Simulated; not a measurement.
# The interstitial B_i (void) in CaO (Fm-3m) at charge +1

One charge state (+1) of a interstitial in CaO (Fm-3m), run in a cell of 54 host atoms with 1 B put in.

Program: an electronic-structure code. Level of theory: plane-wave PAW DFT, r2SCAN; relaxation and single points of a defect supercell at fixed charge in a uniform background. Results are calculated unless marked as measured.

## (1) Set-up

The cell holds 55 atoms: 27 Ca, 27 O and 1 B. Its edges and angles: a = 10.173 Å, b = 10.173 Å, c = 10.173 Å, α = 60.0°, β = 60.0°, γ = 60.0°. It derives from CaO (space group Fm-3m). Nearest the centre at fractional (0.083, 0.750, 0.750): B55 at 0.00 Å, O54 at 2.08 Å, Ca17 at 2.08 Å, Ca5 at 2.08 Å, O16 at 2.08 Å, O12 at 2.08 Å, Ca13 at 2.08 Å, Ca35 at 2.08 Å. The cell carries charge +1.

Coordinates:

```xyz
55
Lattice="0.0000 7.1931 7.1931 7.1931 0.0000 7.1931 7.1931 7.1931 0.0000" Properties=species:S:1:pos:R:3 pbc="T T T"
Ca    0.0000    0.0000    0.0000
O     2.3977    2.3977    2.3977
Ca    2.3977    2.3977    0.0000
O     4.7954    4.7954    2.3977
Ca    4.7954    4.7954    0.0000
O     7.1931    7.1931    2.3977
Ca    2.3977    0.0000    2.3977
O     4.7954    2.3977    4.7954
Ca    4.7954    2.3977    2.3977
O     7.1931    4.7954    4.7954
Ca    7.1931    4.7954    2.3977
O     9.5908    7.1931    4.7954
Ca    4.7954    0.0000    4.7954
O     7.1931    2.3977    7.1931
Ca    7.1931    2.3977    4.7954
O     9.5908    4.7954    7.1931
Ca    9.5908    4.7954    4.7954
O    11.9885    7.1931    7.1931
Ca    0.0000    2.3977    2.3977
O     2.3977    4.7954    4.7954
Ca    2.3977    4.7954    2.3977
O     4.7954    7.1931    4.7954
Ca    4.7954    7.1931    2.3977
O     7.1931    9.5908    4.7954
Ca    2.3977    2.3977    4.7954
O     4.7954    4.7954    7.1931
Ca    4.7954    4.7954    4.7954
O     7.1931    7.1931    7.1931
Ca    7.1931    7.1931    4.7954
O     9.5908    9.5908    7.1931
Ca    4.7954    2.3977    7.1931
O     7.1931    4.7954    9.5908
Ca    7.1931    4.7954    7.1931
O     9.5908    7.1931    9.5908
Ca    9.5908    7.1931    7.1931
O    11.9885    9.5908    9.5908
Ca    0.0000    4.7954    4.7954
O     2.3977    7.1931    7.1931
Ca    2.3977    7.1931    4.7954
O     4.7954    9.5908    7.1931
Ca    4.7954    9.5908    4.7954
O     7.1931   11.9885    7.1931
Ca    2.3977    4.7954    7.1931
O     4.7954    7.1931    9.5908
Ca    4.7954    7.1931    7.1931
O     7.1931    9.5908    9.5908
Ca    7.1931    9.5908    7.1931
O     9.5908   11.9885    9.5908
Ca    4.7954    4.7954    9.5908
O     7.1931    7.1931   11.9885
Ca    7.1931    7.1931    9.5908
O     9.5908    9.5908   11.9885
Ca    9.5908    9.5908    9.5908
O    11.9885   11.9885   11.9885
B    10.7896    5.9942    5.9942
```

Screening for the image-charge correction: ε∞ = 3.85, ε0 = 16.67, computed on the host (DFPT, PBEsol, on the r2SCAN cell), and a cell off the functional's own equilibrium shifts the ionic part.

The cell's shortest repeat is 10.2 Å.

## (2) Relaxation, r2SCAN

Random displacements of about 0.05 Å break the site symmetry at the start, so that the relaxation can reach a distorted minimum if there is one. Forces are taken at one point at (¼, ¼, ¼). The cell holds 1 electron fewer than the neutral one, with a uniform background that keeps it neutral on the whole.

The input, qp1.relax/input.yaml:

```yaml
crystal:
  lattice:
    - [0.0, 2.39769239, 2.39769239]
    - [2.39769239, 0.0, 2.39769239]
    - [2.39769239, 2.39769239, 0.0]
  atoms:
    - { symbol: Ca, position: [0.0, 0.0, 0.0] }
    - { symbol: O, position: [0.5, 0.5, 0.5] }
  supercell: [3, 3, 3]
  defects: [{ interstitial: { symbol: B, position: [0.083333, 0.75, 0.75] } }]
total_charge: 1
basis:
  ecutwfc: 500
  xc_grid: 2
hamiltonian:
  xc: r2scan
  pseudopotentials: { kind: paw, paw: { folder: soft_1 } }
kpoints:
  mp_grid: { grid: [1, 1, 1], shift: [0.25, 0.25, 0.25] }
scf:
  occupations: { method: fixed }
  max_iter: 80
output:
  forces: true
  charged_corrections: { epsilon: 3.85, static_epsilon: 16.67 }
relax:
  f_tol: 0.02
  max_steps: 80
  random_displacement: { amplitude: 0.05, seed: 6397 }
checkpoint:
  write: "../qp1.relax.run"
  compress: false
  write_wavefunctions: true
  write_every: 100000
```

Launch:

```sh
> dft run input.yaml --threads 4 --pin off --max-ram 15073MiB --backend cpu --events-out ev --progress --plain --runs-dir out
```

Numbers of over 12 decimals in the logs are rounded to 6 here.

The log of the run:

```text
[... repeated set-up lines and file paths are left out, and long positions are rounded to six places ...]
Engine: dft, aarch64-unknown-linux-gnu
Pseudopotentials: kind: paw
Pseudopotential: Ca, paw, valence charge 10, recommended cutoff 500 eV (meta_gga), soft_1/Ca.paw
Pseudopotential: O, paw, valence charge 6, recommended cutoff 500 eV (meta_gga), soft_1/O.paw
Pseudopotential: B, paw, valence charge 3, recommended cutoff 500 eV (meta_gga), soft_1/B.paw
Functional definition: r2SCAN
  parameter k0 = 0.174
  parameter k1 = 0.065
  parameter a1 = 4.9479
  exchange = r2scan_x(k0 = k0, k1 = k1, a1 = a1)
  correlation = r2scan_c
Crystal: 55 atoms, lattice volume = 744.345 Å³
Basis set: ecut = 500 eV, 18883 PW (Γ), exchange–correlation on 150×150×150 points (8 copies of the dense FFT grid, shifted against one another)
Bands: 272, of which v1, the nominal top of the filled ones, is band 217 counted from 1 (216 counted from 0)
Symmetry: 1 space group operations
k-points: 1
Non-local potential: Ca, projectors of the file, l = 0: 3, l = 1: 2, l = 2: 2
Non-local potential: O, projectors of the file, l = 0: 2, l = 1: 2, l = 2: 1
Non-local potential: B, projectors of the file, l = 0: 2, l = 1: 2, l = 2: 1
PAW form: soft (Blöchl's): semilocal exchange-correlation on the pseudo side does not see the compensation charge
PAW frozen core: Ca, regenerated for the run's functional (the file was generated under x = pbe(κ = 0.804, μ = 0.219515), c = pbe(β = 0.066725))
PAW frozen core: O, regenerated for the run's functional (the file was generated under x = pbe(κ = 0.804, μ = 0.219515), c = pbe(β = 0.066725))
PAW frozen core: B, regenerated for the run's functional (the file was generated under x = pbe(κ = 0.804, μ = 0.219515), c = pbe(β = 0.066725))
PAW one-centre angular grid: Ca, 302 points (default); XC on 160 Gauss nodes
PAW one-centre angular grid: O, 302 points (default); XC on 160 Gauss nodes
PAW one-centre angular grid: B, 302 points (default); XC on 223 of its mesh's 2233 points in the sphere
Initial density: superposition of atomic densities (chi_scale 0.1, normalization cell, long waves kept (reshape's long-wave potential 0.05 eV rms))
Initial wavefunctions: pseudopotential atomic-orbital guess
Functional: x = r2scan, c = r2scan; τ floored in thin density (d = 2e-4 eV/Å³)
SCF iter   1: F=—  HF=-64801.163600 eV  |F-HF|=—  |Δ(HF+E_count)|=         —  Δρ=9.13e-2  dr2=5.69e1  dr2_τ=1.48e0  ethr=3.10e-3  ⟨swp⟩=5.0  Hψ=846  notcnv=0  defer=55
preconditioner: auto → Resta (q_TF=auto, 2.494 Å⁻¹)  ε∞=3.1  [insulator: Δε(μ)=1.342 eV  Ē_g=18.178 eV  n_scr=180 (ndim 8)  ℏωp=26.5 eV  f_vac=0.000  ε∞_Penn≈3.1]
SCF iter   2: F=—  HF=-64795.022589 eV  |F-HF|=—  |Δ(HF+E_count)|=    6.14e0  Δρ=4.04e-2  dr2=1.30e1  dr2_τ=2.02e0  ethr=3.10e-3  ⟨swp⟩=4.0  Hψ=606  notcnv=0  defer=52
SCF iter   3: F=—  HF=-64794.275340 eV  |F-HF|=—  |Δ(HF+E_count)|=   7.47e-1  Δρ=1.88e-2  dr2=2.74e0  dr2_τ=1.89e-1  ethr=3.00e-3  ⟨swp⟩=2.0  Hψ=402  notcnv=0  defer=52
SCF iter   4: F=—  HF=-64795.215721 eV  |F-HF|=—  |Δ(HF+E_count)|=   9.40e-1  Δρ=6.74e-3  dr2=2.76e-1  dr2_τ=2.85e-2  ethr=6.32e-4  ⟨swp⟩=4.0  Hψ=444  notcnv=0  defer=52
SCF iter   5: F=—  HF=-64795.261058 eV  |F-HF|=—  |Δ(HF+E_count)|=   4.53e-2  Δρ=4.14e-3  dr2=1.24e-1  dr2_τ=1.37e-2  ethr=6.36e-5  ⟨swp⟩=3.0  Hψ=482  notcnv=0  defer=53
SCF iter   6: F=—  HF=-64795.244266 eV  |F-HF|=—  |Δ(HF+E_count)|=   1.68e-2  Δρ=6.61e-4  dr2=2.07e-3  dr2_τ=3.41e-4  ethr=2.86e-5  ⟨swp⟩=3.0  Hψ=336  notcnv=0  defer=53
SCF iter   7: F=—  HF=-64795.247414 eV  |F-HF|=—  |Δ(HF+E_count)|=   3.15e-3  Δρ=3.75e-4  dr2=8.35e-4  dr2_τ=1.15e-4  ethr=4.77e-7  ⟨swp⟩=2.0  Hψ=464  notcnv=0  defer=53
SCF iter   8: F=—  HF=-64795.247520 eV  |F-HF|=—  |Δ(HF+E_count)|=   1.06e-4  Δρ=7.43e-5  dr2=2.08e-5  dr2_τ=4.59e-6  ethr=1.92e-7  ⟨swp⟩=2.0  Hψ=414  notcnv=0  defer=53
SCF iter   9: F=-64795.247530 eV  HF=-64795.247530 eV  |F-HF|=4.23e-8  |Δ(HF+E_count)|=   1.02e-5  Δρ=1.75e-5  dr2=1.36e-6  dr2_τ=2.05e-7  ethr=2.30e-9  ⟨swp⟩=4.0  Hψ=791  notcnv=0
SCF 1 converged in 9 iterations: F = -64795.247530 eV  dr2 = 1.36e-6
  greatest PAW one-centre occupation: 0.995 electrons in one spin orbital (limit 2), on the Ca atom at site 8 (counted from 0), in its partial waves of l = 0
relax step   1: F+E_penalty+E_count = -64795.24753050 eV  Δ(F+E_penalty+E_count) = +0.000e0 eV  max|allowed force component| = 3.682e0 eV/Å  Δτ_max = 0.0000 Å  (9 SCF iters, dr2 threshold 1.00e-5 eV, accepted)
[... the SCF cycles and remarks between the steps are left out from here to the last step ...]
relax step   2: F+E_penalty+E_count = -64798.10832796 eV  Δ(F+E_penalty+E_count) = -2.861e0 eV  max|allowed force component| = 1.011e0 eV/Å  Δτ_max = 0.1960 Å  (7 SCF iters, dr2 threshold 1.00e-4 eV, accepted)
relax step   3: F+E_penalty+E_count = -64798.95642821 eV  Δ(F+E_penalty+E_count) = -8.481e-1 eV  max|allowed force component| = 1.677e0 eV/Å  Δτ_max = 0.2000 Å  (7 SCF iters, dr2 threshold 6.39e-5 eV, accepted)
relax step   4: F+E_penalty+E_count = -64799.84232770 eV  Δ(F+E_penalty+E_count) = -8.859e-1 eV  max|allowed force component| = 1.741e0 eV/Å  Δτ_max = 0.1987 Å  (7 SCF iters, dr2 threshold 1.00e-4 eV, accepted)
relax step   5: F+E_penalty+E_count = -64800.05143973 eV  Δ(F+E_penalty+E_count) = -2.091e-1 eV  max|allowed force component| = 4.395e0 eV/Å  Δτ_max = 0.1945 Å  (6 SCF iters, dr2 threshold 1.00e-4 eV, accepted)
relax step   6: F+E_penalty+E_count = -64800.89894185 eV  Δ(F+E_penalty+E_count) = -8.475e-1 eV  max|allowed force component| = 1.033e0 eV/Å  Δτ_max = 0.2000 Å  (7 SCF iters, dr2 threshold 1.00e-4 eV, accepted)
relax step   7: F+E_penalty+E_count = -64800.99441504 eV  Δ(F+E_penalty+E_count) = -9.547e-2 eV  max|allowed force component| = 5.468e-1 eV/Å  Δτ_max = 0.2000 Å  (7 SCF iters, dr2 threshold 6.67e-5 eV, accepted)
relax step   8: F+E_penalty+E_count = -64801.07874344 eV  Δ(F+E_penalty+E_count) = -8.433e-2 eV  max|allowed force component| = 6.698e-1 eV/Å  Δτ_max = 0.0818 Å  (6 SCF iters, dr2 threshold 1.87e-5 eV, accepted)
relax step   9: F+E_penalty+E_count = -64801.12971443 eV  Δ(F+E_penalty+E_count) = -5.097e-2 eV  max|allowed force component| = 3.503e-1 eV/Å  Δτ_max = 0.0509 Å  (5 SCF iters, dr2 threshold 1.00e-4 eV, accepted)
relax step  10: F+E_penalty+E_count = -64801.14781711 eV  Δ(F+E_penalty+E_count) = -1.810e-2 eV  max|allowed force component| = 3.287e-1 eV/Å  Δτ_max = 0.0756 Å  (6 SCF iters, dr2 threshold 3.35e-5 eV, accepted)
relax step  11: F+E_penalty+E_count = -64801.15309503 eV  Δ(F+E_penalty+E_count) = -5.278e-3 eV  max|allowed force component| = 1.133e-1 eV/Å  Δτ_max = 0.0345 Å  (5 SCF iters, dr2 threshold 2.95e-5 eV, accepted)
relax step  12: F+E_penalty+E_count = -64801.16026631 eV  Δ(F+E_penalty+E_count) = -7.171e-3 eV  max|allowed force component| = 5.278e-2 eV/Å  Δτ_max = 0.0479 Å  (6 SCF iters, dr2 threshold 1.53e-6 eV, accepted)
relax step  13: F+E_penalty+E_count = -64801.16070988 eV  Δ(F+E_penalty+E_count) = -4.436e-4 eV  max|allowed force component| = 9.558e-2 eV/Å  Δτ_max = 0.0186 Å  (7 SCF iters, accepted)
relax step  14: F+E_penalty+E_count = -64801.16012094 eV  Δ(F+E_penalty+E_count) = +5.889e-4 eV  max|allowed force component| = 7.410e-2 eV/Å  Δτ_max = 0.0116 Å  (5 SCF iters, dr2 threshold 1.98e-6 eV, rejected (line search))
relax step  15: F+E_penalty+E_count = -64801.16142232 eV  Δ(F+E_penalty+E_count) = -7.124e-4 eV  max|allowed force component| = 2.021e-2 eV/Å  Δτ_max = 0.0057 Å  (7 SCF iters, accepted)
SCF iter   1: F=—  HF=-64801.159440 eV  |F-HF|=—  |Δ(HF+E_count)|=         —  Δρ=1.98e-4  dr2=2.54e-4  dr2_τ=2.40e-3  ethr=1.05e-6  ⟨swp⟩=5.0  Hψ=565  notcnv=0  defer=53
SCF iter   2: F=—  HF=-64801.160005 eV  |F-HF|=—  |Δ(HF+E_count)|=   5.65e-4  Δρ=8.91e-5  dr2=4.42e-5  dr2_τ=6.45e-6  ethr=5.86e-8  ⟨swp⟩=2.0  Hψ=507  notcnv=0  defer=53
SCF iter   3: F=—  HF=-64801.161472 eV  |F-HF|=—  |Δ(HF+E_count)|=   1.47e-3  Δρ=4.12e-5  dr2=9.83e-6  dr2_τ=1.70e-6  ethr=1.02e-8  ⟨swp⟩=2.0  Hψ=414  notcnv=0  defer=48
SCF iter   4: F=—  HF=-64801.161472 eV  |F-HF|=—  |Δ(HF+E_count)|=   1.32e-7  Δρ=1.20e-5  dr2=6.45e-7  dr2_τ=1.06e-7  ethr=2.27e-9  ⟨swp⟩=2.0  Hψ=330  notcnv=0  defer=48
SCF iter   5: F=-64801.161473 eV  HF=-64801.161473 eV  |F-HF|=4.33e-8  |Δ(HF+E_count)|=   4.22e-7  Δρ=3.53e-6  dr2=7.80e-8  dr2_τ=1.38e-8  ethr=2.30e-11  ⟨swp⟩=5.0  Hψ=901  notcnv=0
SCF 16 converged in 5 iterations: F = -64801.161473 eV  dr2 = 7.80e-8
relax step  16: F+E_penalty+E_count = -64801.16147262 eV  Δ(F+E_penalty+E_count) = -5.030e-5 eV  max|allowed force component| = 1.048e-2 eV/Å  Δτ_max = 0.0031 Å  (5 SCF iters, accepted)
NSCF: frozen V_eff on 1 k-points
the band table was solved once a step of the walk had ended and its energy, with any forces and stress, was formed, with the checks that follow a solve (1233 applications of the Hamiltonian). They found nothing against the state; [...]
iter 1 solved again at ethr=1.79e-11 eV; its pass at ethr=3.10e-3 eV (dr2=7.76e-8 eV) is discarded
SCF iter   1: F=—  HF=-64801.161473 eV  |F-HF|=—  |Δ(HF+E_count)|=         —  Δρ=3.53e-6  dr2=7.81e-8  dr2_τ=1.38e-8  ethr=1.79e-11  ⟨swp⟩=1.0  Hψ=755  notcnv=0
SCF iter   2: F=-64801.161473 eV  HF=-64801.161473 eV  |F-HF|=1.96e-9  |Δ(HF+E_count)|=   3.35e-9  Δρ=1.36e-6  dr2=1.18e-8  dr2_τ=2.36e-9  ethr=1.79e-11  ⟨swp⟩=4.0  Hψ=615  notcnv=0
SCF 17 converged in 2 iterations: F = -64801.161473 eV  dr2 = 1.18e-8
NSCF: frozen V_eff on 1 k-points
the band table was solved once a step of the walk had ended and its energy, with any forces and stress, was formed, with the checks that follow a solve (874 applications of the Hamiltonian). They found nothing against the state; [...]
SCF converged after 2 iterations
Free energy (F): -64801.161473 eV
Harris-Foulkes:  -64801.161473 eV  (|F-HF|=1.96e-9)
Internal energy: -64801.161473 eV  (E = F + TS)
E sigma→0 (E₀):  -64801.161473 eV
Fermi energy:    10.242853 eV
--- Per-component energies (eV) ---
  E_band       = -2997.930448
  E_kinetic    = 11578.736148
  E_local      = -24127.048316  (includes V_loc(G=0)·N_el)
  E_nonlocal   = 3825.280990
  E_hartree    = 8039.441400
  E_xc         = -5432.054468
  E_vxc        = -7731.431606  (∫ρ·V_xc dr)
  E_paw        = -28047.631178  (= ΣΔE_a)
  E_vpaw       = -3096.678315  (= ΣTr[D̂ρ^β])
  E_aug_tail   = 0.007248  (compensation charges beyond the density's cutoff)
  E_vtau       = 474.319253  (kinetic-family band-sum trace: ∫τ·v_τ [+ j·A + Jᵃ·Aᵃ] dr)
  E_ewald      = -30631.054475
  E_core_change = -6.838822  (= ΣΔE_core)
  E_smearing   = -0.000000  (= −TS)
  E_closure    = -0.000000  (closes the sum)
  E_deformation_potential = 19.501824  (in the stress; not in F)
  Σ components = -64801.161473   (vs F -64801.161473, Δ=0.00e0)
--- Forces (eV/Å), atoms counted from 1 ---
  atom   1  Ca     0.00169744    -0.00299611     0.00404086
  atom   2  O      0.00079961     0.00081646    -0.00104800
  [... 2 atoms left out ...]
  atom   5  Ca     0.00554599    -0.00169139    -0.00070662
  [... 6 atoms left out ...]
  atom  12  O      0.00611048    -0.00679988    -0.00148676
  atom  13  Ca     0.00113891     0.00094012     0.00262635
  [... 2 atoms left out ...]
  atom  16  O     -0.00345737    -0.00320034     0.00221312
  atom  17  Ca     0.00306053     0.00301968     0.00270234
  atom  18  O      0.00041321     0.00046345    -0.00193485
  [... 16 atoms left out ...]
  atom  35  Ca    -0.00187904     0.00507129    -0.00065258
  [... 12 atoms left out ...]
  atom  48  O     -0.00123968    -0.00102597     0.00043192
  [... 5 atoms left out ...]
  atom  54  O     -0.00331832     0.00420603    -0.00378406
  atom  55  B     -0.00478473     0.00152581    -0.00122508
  max |Σ_I F_I| component: 7.09e-3 eV/Å
--- Charged-cell corrections in eV (Makov–Payne, q = +1.000 e, ε = 16.670) ---
  F (periodic)     = -64801.161473  (uncorrected; the corrections below are reported, never added to it)
  E_corr1          = +0.137647  (monopole, q²α_M/2εL)
  F Makov-Payne    = -64801.023825  (F + E_corr1; no measured alignment; for a localised charge, not one spread in a band: unchecked)
  no potential alignment in this run, which stands beside a crystal: run the host's input off dft write-host-input, and read the two finished runs by dft place-levels (neither reads a slab, a wire or a sheet, whose cell leaves a vacuum)
--- Band table (eV) ---
  k-point 0: bands = ["-31.6786", "-31.6537", "-31.6248", "-31.5771", [... 264 left out ...] "15.9003", "15.9119", "15.9644", "16.0138"]
--- Relaxed structure (16 steps of the walk, 15 accepted, 0 SCFs on fresh bases) ---
  F+E_penalty+E_count = -64801.16147262 eV   max|allowed force component| = 1.048e-2 eV/Å
  atoms:
    - { symbol: Ca, position: [0.001936, 0.002619, -0.002981] }
    - { symbol: O, position: [0.167322, 0.178101, 0.155379] }
    [... 2 atoms left out ...]
    - { symbol: Ca, position: [0.015510, -0.006303, 0.656764] }
    [... 6 atoms left out ...]
    - { symbol: O, position: [0.116850, 0.539302, 0.862707] }
    - { symbol: Ca, position: [-0.016292, 0.649888, 0.065998] }
    [... 2 atoms left out ...]
    - { symbol: O, position: [0.184812, 0.851003, 0.451927] }
    - { symbol: Ca, position: [-0.002539, 0.663621, 0.625222] }
    - { symbol: O, position: [0.171785, 0.837983, 0.839636] }
    [... 16 atoms left out ...]
    - { symbol: Ca, position: [0.327487, 0.681698, 0.656784] }
    [... 12 atoms left out ...]
    - { symbol: O, position: [0.836174, 0.502342, 0.824052] }
    [... 5 atoms left out ...]
    - { symbol: O, position: [0.873085, 0.783070, 0.862721] }
    - { symbol: B, position: [0.040412, 0.706678, 0.793162] }
```

Wall time 3.9 min (4 threads of Arm Neoverse V1, shared host); peak memory 1.9 GiB.

The steps of the relaxation:

```
step  energy less that of the first step (eV)  largest force component (eV/Å)
   1                                   0.0000                          3.6818
   2                                  -2.8608                          1.0111
   3                                  -3.7089                          1.6767
   4                                  -4.5948                          1.7406
   5                                  -4.8039                          4.3946
   6                                  -5.6514                          1.0329
   7                                  -5.7469                          0.5468
   8                                  -5.8312                          0.6698
   9                                  -5.8822                          0.3503
  10                                  -5.9003                          0.3287
  11                                  -5.9056                          0.1133
  12                                  -5.9127                          0.0528
  13                                  -5.9132                          0.0956
  14                                  -5.9126                          0.0741
  15                                  -5.9139                          0.0202
  16                                  -5.9139                          0.0105
```

Relaxation step 14 was tried and not accepted.

The atoms that moved most (Å, from the sites as typed, ahead of the random displacement, the mean shift of all atoms taken out):

```
atom      dx      dy      dz  length
 B55   0.003   0.002  -0.622   0.622
Ca13   0.358   0.358  -0.239   0.560
 O12   0.498  -0.146  -0.077   0.525
 O54  -0.146   0.498  -0.077   0.525
Ca17  -0.316  -0.316  -0.042   0.449
 O16  -0.215  -0.215   0.256   0.397
 O44   0.078   0.078  -0.085   0.139
 Ca5  -0.113   0.041   0.065   0.136
```

The largest force component ends at 0.0105 eV/Å, within the tolerance of 0.02 eV/Å. The energy fell by 5.91 eV, counted from the randomly displaced start.

Neighbours of B55 at the end:

| atom | distance (Å) |
| --- | --- |
| O54 | 1.423 |
| O12 | 1.423 |
| Ca17 | 2.233 |
| Ca13 | 2.345 |
| Ca5 | 2.465 |
| Ca35 | 2.465 |
| O18 | 2.616 |
| O16 | 2.885 |

Among the atoms that came to bonding distance: O12–B55 1.42 Å (from 2.08); O54–B55 1.42 Å (from 2.08).

[end of part 1 of 2]

[Logs are printed without paths, hosts, clocks, repeated set-up lines and the standing remarks that a program may print on its own settings, such as how far it seeks lower states.]

[Hosts, paths, dates, database ids (printed as entryN), source tags and the programs' standing remarks are cut or masked in the printed files.]

[A defect's name tells the site on which it was built; relaxed atoms can leave that site.]

[For some hosts the program warned that the k-mesh of the response run may be too coarse for force constants and the static dielectric constant; such warnings are not shown here.]
